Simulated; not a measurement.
## TePd (P6_3/mmc): electron–phonon coupling and resistivity

The plan: relax TePd (P6_3/mmc), check its phonons, and, if the lattice is stable, compute its Eliashberg function and ρ(T).

Program: an electronic-structure code. Level of theory: DFT PBEsol, scalar-relativistic, plane waves, PAW; PAW set soft_1. Results are calculated unless marked as measured.

The experiments to compare with:

For PdTe (polycrystalline, solid-state reaction at 750 C), “PdTe a 4.5K Type II BCS Superconductor” (2014, arxiv:1411.1181) gives, by low-temperature heat capacity fit: Sommerfeld coefficient γ (normal-state electronic specific heat coefficient) 6.01 mJ/(mol K²).

Most raw output is cut from this account.

## 1. Starting point

It takes space group P6_3/mmc (No. 194, hexagonal). The conventional cell has a = 4.152 Å, b = 4.152 Å, c = 5.672 Å, α = 90.00°, β = 90.00°, γ = 120.00°. Nearest to Te lie 6 Pd at 2.79 Å. Nearest to Pd lie 6 Te at 2.79 Å and 2 Pd at 2.84 Å. Farther neighbours and most contacts between anions are not listed.

## 2. Relaxation

The structure is brought to rest under this functional.

input.yaml reads:

```yaml
crystal:
  lattice:
    - [4.1521, 0.0, 0.0]
    - [-2.07605, 3.5958240791, 0.0]
    - [0.0, 0.0, 5.6719]
  atoms:
    - { symbol: Te, position: [0.3333333333, 0.6666666667, 0.25] }
    - { symbol: Te, position: [0.6666666667, 0.3333333333, 0.75] }
    - { symbol: Pd, position: [0.0, 0.0, 0.0] }
    - { symbol: Pd, position: [0.0, 0.0, 0.5] }
kpoints:
  mp_grid: { grid: [9, 9, 6] }
hamiltonian:
  xc: pbesol
  pseudopotentials: { kind: paw, paw: { folder: soft_1 }, xc_functional: pbe }
scf:
  occupations: { method: gaussian, width: 0.1 }
output:
  forces: true
  stress: true
  eigenvalues: true
relax:
  adjacent_minimum: "off"
  f_tol: 0.005
  max_steps: 80
  cell: { stress_tol: 0.05 }
```

The run is started by

```sh
$ dft run input.yaml --threads 16 --pin off --max-ram 92160MiB --backend cuda --events-out ev --progress --plain --runs-dir out --max-vram 78GiB
```

It took 3.7 s on 1 × NVIDIA GB200 with 16 threads of Arm Neoverse V2, shared host; peak memory 1.1 GiB.

The steps of the relaxation:

```
step  energy less that of the first step (eV)  largest force component (eV/Å)  pressure (GPa)  volume (Å³)
   1                                   0.0000                          0.0000           -0.90        84.68
   2                                   0.0004                          0.0000            1.51        82.94
   3                                  -0.0042                          0.0000           -0.08        84.06
   4                                  -0.0044                          0.0000            0.02        83.98
  5*                                  -0.0042                          0.0000            0.02        83.98
```

Relaxation steps marked * repeat the geometry before them on a plane-wave basis chosen anew for their cell, so energy and pressure can jump there. Relaxation step 2 was tried and not accepted.

The run keeps the 24 symmetry operations that it works with, so distortions that break them were not tested.

```
conventional cell, symmetrised  before  after  change
                         a (Å)   4.152  4.158  +0.1 %
                         b (Å)   4.152  4.158  +0.1 %
                         c (Å)   5.672  5.610  -1.1 %
              volume (Å³/atom)   21.17  20.99  -0.8 %
```

Final coordinates:

```xyz
4
Lattice="4.1575 0.0000 0.0000 -2.0788 3.6005 0.0000 0.0000 0.0000 5.6101" Properties=species:S:1:pos:R:3 pbc="T T T"
Te    0.0000    2.4004    1.4025
Te    2.0788    1.2002    4.2076
Pd    0.0000    0.0000    0.0000
Pd    0.0000    0.0000    2.8050
```

Numbers from this step:

```yaml
pressure: 0.02324 GPa
volume_per_atom: 20.99 Å³/atom
metallic_on_mesh: yes
gap_on_the_k_mesh: 0 eV
```

The largest force is now zero by symmetry and the largest stress component 0.026 GPa.

## 3. Tight relaxation

No force is left; the cell is relaxed once more with another smearing and tight thresholds.

input.yaml, the sections that differ from step 2:

```yaml
crystal:
  lattice:
    - [4.1575401137, 0.0, 0.0]
    - [-2.0787700568, 3.6005353557, 0.0]
    - [0.0, 0.0, 5.6100989874]
  atoms:
    - { symbol: Te, position: [0.3333333333, 0.6666666667, 0.25] }
    - { symbol: Te, position: [0.6666666667, 0.3333333333, 0.75] }
    - { symbol: Pd, position: [0.0, 0.0, 0.0] }
    - { symbol: Pd, position: [0.0, 0.0, 0.5] }
scf:
  occupations: { method: methfessel_paxton, width: 0.2 }
relax:
  adjacent_minimum: "off"
  f_tol: 0.001
  max_steps: 60
  cell: { stress_tol: 0.01 }
# kpoints, hamiltonian, output: as in step 2
```

It took 3.2 s on 1 × NVIDIA GB200 with 16 threads; peak memory 1.1 GiB; 7.4 s of CPU time.

Little changed from the start: no atom moved by 0.005 Å and no cell edge by 0.1 %.

Numbers from this step:

| Quantity | Value |
| --- | --- |
| pressure | 3.58e-5 GPa |
| volume per atom | 21.00 Å³/atom |

The largest force is now zero by symmetry and the largest stress component 9.6e-5 GPa, small enough for phonons.

## 4. Electron–phonon run: q 3×3×2, k 6×6×4, scattering 12×12×8

Phonons, couplings and the Boltzmann equation in one run.

input.yaml reads:

```yaml
crystal:
  lattice:
    - [4.1571954573, 0.0, 0.0]
    - [-2.0785977286, 3.6002368745, 0.0]
    - [0.0, 0.0, 5.6118397894]
  atoms:
    - { symbol: Te, position: [0.3333333333, 0.6666666667, 0.25] }
    - { symbol: Te, position: [0.6666666667, 0.3333333333, 0.75] }
    - { symbol: Pd, position: [0.0, 0.0, 0.0] }
    - { symbol: Pd, position: [0.0, 0.0, 0.5] }
kpoints:
  mp_grid: { grid: [6, 6, 4] }
hamiltonian:
  xc: pbesol
  pseudopotentials: { kind: paw, paw: { folder: soft_1 }, xc_functional: pbe }
scf:
  occupations: { method: methfessel_paxton, width: 0.2 }
output:
  eigenvalues: true
phonons:
  method: dfpt
  qmesh: [3, 3, 2]
  temperatures: { t_max: 1000, t_step: 50 }
  qpath:
    path:
      - [[0.0, 0.0, 0.0], [0.5, 0.0, 0.0], [0.33333333, 0.33333333, 0.0], [0.0, 0.0, 0.0], [0.0, 0.0, 0.5], [0.5, 0.0, 0.5], [0.33333333, 0.33333333, 0.5], [0.0, 0.0, 0.5]]
      - [[0.5, 0.0, 0.5], [0.5, 0.0, 0.0]]
    npoints: 6
  electrical_resistivity:
    mesh: [12, 12, 8]
    temperatures: [20.0, 50.0, 80.0, 100.0, 150.0, 200.0, 273.0, 300.0, 400.0, 500.0, 600.0, 800.0]
  superconductivity: { mesh: [12, 12, 8] }
```

Run time: 41 s. Hardware: 1 × NVIDIA GB200 with 16 threads; peak memory 4.7 GiB.

This step gave:

```
zero point energy                                                              : 0.07790 eV/cell
share of imaginary modes in the plain interpolation between solved wavevectors : 0
highest frequency, solved or plainly interpolated                              : 194.5 cm⁻¹
Debye temperature (second moment)                                              : 208 K
resistivity at 300 K                                                           : 24.91 μΩ cm, mean of the axes
coupling constant λ                                                            : 0.917
density of states at the Fermi level                                           : 1.693 states/eV a spin and cell
log mean phonon energy ħω_log                                                  : 9.753 meV
transport coupling constant λ_tr                                               : 0.9676, 0.9676, 1.006 (xx, yy, zz)
Drude plasma energy                                                            : 5.08, 5.08, 6.561 eV (xx, yy, zz)
resistivity times mean free path                                               : 15.03, 15.03, 8.585 × 10⁻¹⁶ Ω m² (xx, yy, zz)
second-moment phonon energy ħω₂                                                : 11.51 meV
```

Some points of the scattering mesh along the symmetry lines, up to three branches each (those of largest λ), at most 39 rows; the frequencies are those of the scattering step, which can differ from the solved and plainly interpolated ones; single rows converge slowly. Mode couplings:

```
    q1      q2     q3  branch  ħω (meV)     λ_q  half width (meV)
0.4167  0.1667      0       1       7.6    0.58             0.178
0.4167  0.1667      0       4     10.77   0.394             0.243
0.4167  0.1667      0       9     14.52   0.284             0.319
     0       0  0.125       1      1.48   0.149           0.00174
     0       0  0.125       2      1.48   0.149           0.00174
     0       0  0.125       6     13.99  0.0572            0.0595
0.3333       0    0.5       3       8.1   0.106            0.0369
0.3333       0    0.5       4       8.1   0.106            0.0369
0.3333       0    0.5       7     15.45  0.0908             0.115
0.1667  0.1667    0.5       1      7.18    0.12            0.0331
0.1667  0.1667    0.5       2      7.18    0.12            0.0331
0.1667  0.1667    0.5       9     16.59  0.0495            0.0725
   0.5       0      0       1      3.87   0.486            0.0388
   0.5       0      0       7     12.31   0.133             0.107
   0.5       0      0       8     14.78  0.0912             0.106
```

The run reports squared frequencies that differ by up to 49 % between the solve mesh and the fine mesh. By its own test the run is not converged in the mesh. λ = 0.917 and 24.9 μΩ cm at 300 K. The run's own test puts 19 % between its two finest meshes on the component of the resistivity at 300 K that moves most, so it is not converged. By the run's own test λ moves by 41 % between its two finest scattering meshes.

## 5. Coupling and resistivity: q 3×3×2, k 9×9×6, scattering 12×12×8

The next rung changes the k mesh of the density and its response.

input.yaml: that of step 4 with these lines changed.

```diff
@@ -11,3 +11,3 @@
 kpoints:
-  mp_grid: { grid: [6, 6, 4] }
+  mp_grid: { grid: [9, 9, 6] }
 hamiltonian:
```

The mesh is denser.

It took 42 s on 1 × NVIDIA GB200 with 16 threads; peak memory 4.7 GiB.

This step gave:

```yaml
zero_point_energy: 0.07918 eV/cell
highest_frequency_solved_or_plainly_interpolated: 194.8 cm⁻¹
debye_temperature_second_moment: 210 K
resistivity_at_300_k: 25.28 μΩ cm, mean of the axes
coupling_constant_lambda: 0.875
density_of_states_at_the_fermi_level: 1.601 states/eV a spin and cell
log_mean_phonon_energy_omega_log: 9.781 meV
transport_coupling_constant_lambda_tr: 0.9198, 0.9198, 0.964 (xx, yy, zz)
drude_plasma_energy: 5.062, 5.062, 6.546 eV (xx, yy, zz)
resistivity_times_mean_free_path: 15.21, 15.21, 8.62 × 10⁻¹⁶ Ω m² (xx, yy, zz)
second_moment_phonon_energy_omega: 11.50 meV
```

Some points of the scattering mesh along the symmetry lines, up to three branches each (those of largest λ), at most 39 rows; the frequencies are those of the scattering step, which can differ from the solved and plainly interpolated ones; single rows converge slowly. Mode couplings:

```
    q1      q2     q3  branch  ħω (meV)     λ_q  half width (meV)
0.4167  0.1667      0       1      7.69   0.526             0.156
0.4167  0.1667      0       4     10.83   0.284             0.167
0.4167  0.1667      0       9     14.45   0.226             0.237
     0       0  0.125       1       1.5   0.145           0.00164
     0       0  0.125       2       1.5   0.145           0.00164
     0       0  0.125       6     13.96  0.0581            0.0569
0.3333       0    0.5       3      8.06   0.116             0.038
0.3333       0    0.5       4      8.06   0.116             0.038
0.3333       0    0.5       9     15.43   0.104             0.124
0.1667  0.1667    0.5       1      7.24   0.113            0.0298
0.1667  0.1667    0.5       2      7.24   0.113            0.0298
0.1667  0.1667    0.5       9     16.56  0.0544             0.075
   0.5       0      0       1      4.01   0.487            0.0393
   0.5       0      0       7     12.24   0.129            0.0972
   0.5       0      0       8     14.75  0.0818            0.0894
```

By its own test the run is not converged in the mesh. λ = 0.875 and 25.3 μΩ cm at 300 K, against 0.917 and 24.9 in the run with q 3×3×2, k 6×6×4, scattering 12×12×8 (-4.6 % and +1.5 %). The run's own test puts 19 % between its two finest meshes on the component of the resistivity at 300 K that moves most, more than that change; on the next coarser mesh the mean ρ changes by +1.3 % between the two runs, against +1.5 % on the finest. By the run's own test λ moves by 38 % between its two finest scattering meshes.

## 6. Resistivity: q 3×3×2, k 9×9×6, scattering 18×18×12

The next rung changes the scattering mesh, which samples the Fermi surface.

input.yaml: that of step 5 with these lines changed.

```diff
@@ -29,4 +29,4 @@
   electrical_resistivity:
-    mesh: [12, 12, 8]
+    mesh: [18, 18, 12]
     temperatures: [20.0, 50.0, 80.0, 100.0, 150.0, 200.0, 273.0, 300.0, 400.0, 500.0, 600.0, 800.0]
-  superconductivity: { mesh: [12, 12, 8] }
+  superconductivity: { mesh: [18, 18, 12] }
```

It took 69 s on 1 × NVIDIA GB200 with 16 threads; peak memory 4.7 GiB; 11 min of CPU time.

Numbers from this step:

```yaml
resistivity_at_300_k: 23.44 μΩ cm, mean of the axes
coupling_constant_lambda: 0.6494
density_of_states_at_the_fermi_level: 1.186 states/eV a spin and cell
log_mean_phonon_energy_omega_log: 9.686 meV
transport_coupling_constant_lambda_tr: 0.6807, 0.6807, 0.7356 (xx, yy, zz)
drude_plasma_energy: 5.28, 5.28, 6.72 eV (xx, yy, zz)
resistivity_times_mean_free_path: 13.82, 13.82, 8.119 × 10⁻¹⁶ Ω m² (xx, yy, zz)
second_moment_phonon_energy_omega: 11.43 meV
```

By its own test the run is not converged in the mesh. λ = 0.649 and 23.4 μΩ cm at 300 K, against 0.875 and 25.3 in the run with q 3×3×2, k 9×9×6, scattering 12×12×8 (-25.8 % and -7.3 %). The run's own test puts 21 % between its two finest meshes on the component of the resistivity at 300 K that moves most, more than that change.

## 7. Electron–phonon run: q 3×3×2, k 15×15×10, scattering 24×24×12

The next rung changes the k mesh of the density and its response; the scattering mesh, which samples the Fermi surface.

input.yaml: that of step 6 with these lines changed.

```diff
@@ -11,3 +11,3 @@
 kpoints:
-  mp_grid: { grid: [9, 9, 6] }
+  mp_grid: { grid: [15, 15, 10] }
 hamiltonian:
@@ -29,4 +29,4 @@
   electrical_resistivity:
-    mesh: [18, 18, 12]
+    mesh: [24, 24, 12]
     temperatures: [20.0, 50.0, 80.0, 100.0, 150.0, 200.0, 273.0, 300.0, 400.0, 500.0, 600.0, 800.0]
-  superconductivity: { mesh: [18, 18, 12] }
+  superconductivity: { mesh: [24, 24, 12] }
```

Wall time 1.9 min (1 × NVIDIA GB200 with 16 threads); peak memory 8 GiB.

Numbers from this step:

```
zero point energy                                 : 0.07953 eV/cell
highest frequency, solved or plainly interpolated : 195.8 cm⁻¹
Debye temperature (second moment)                 : 211 K
resistivity at 300 K                              : 23.05 μΩ cm, mean of the axes
coupling constant λ                               : 0.6104
density of states at the Fermi level              : 1.117 states/eV a spin and cell
log mean phonon energy ħω_log                     : 9.68 meV
transport coupling constant λ_tr                  : 0.6433, 0.6433, 0.6972 (xx, yy, zz)
Drude plasma energy                               : 5.326, 5.326, 6.685 eV (xx, yy, zz)
resistivity times mean free path                  : 13.6, 13.6, 8.095 × 10⁻¹⁶ Ω m² (xx, yy, zz)
```

Solved on the 3×3×2 mesh alone; all other wavevectors are interpolated. Phonon branches along the path, in cm⁻¹:

```
    point  branch 1  branch 2  branch 3  branch 4  branch 9  branch 10  branch 11  branch 12
        Γ         0         0         0        77       127        135        135        186
  halfway        28        34        80        81       125        144        145        192
        M        48        57        72        90       124        144        150        196
  halfway        64        64        71        88       117        134        150        194
        K        72        72        82        88       122        122        148        193
  halfway        40        41        79        85       122        141        148        193
        Γ         0         0         0        77       127        135        135        186
  halfway        31        31        62        65       127        137        137        176
        A        51        51        51        51       135        135        151        151
  halfway        59        59        63        63       127        127        156        156
        L        67        67        68        68       125        125        164        164
  halfway        56        56        85        85       136        136        164        164
        H        51        51        94        94       143        143        163        163
  halfway        57        57        70        70       132        132        157        157
        A        51        51        51        51       135        135        151        151
jump to L        67        67        68        68       125        125        164        164
  halfway        53        62        70        85       122        142        150        186
        M        48        57        72        90       124        144        150        196
```

By its own test the run is not converged in the mesh. λ = 0.610 and 23.1 μΩ cm at 300 K, against 0.649 and 23.4 in the run with q 3×3×2, k 9×9×6, scattering 18×18×12 (-6.0 % and -1.7 %). The run's own test puts 7 % between its two finest meshes on the component of the resistivity at 300 K that moves most, more than that change.

[end of part 1 of 2]

[Logs are printed without paths, hosts, clocks, repeated set-up lines and the standing remarks that a program may print on its own settings, such as how far it seeks lower states.]

[Hosts, paths, dates, database ids (printed as entryN), source tags and the programs' standing remarks are cut or masked in the printed files.]
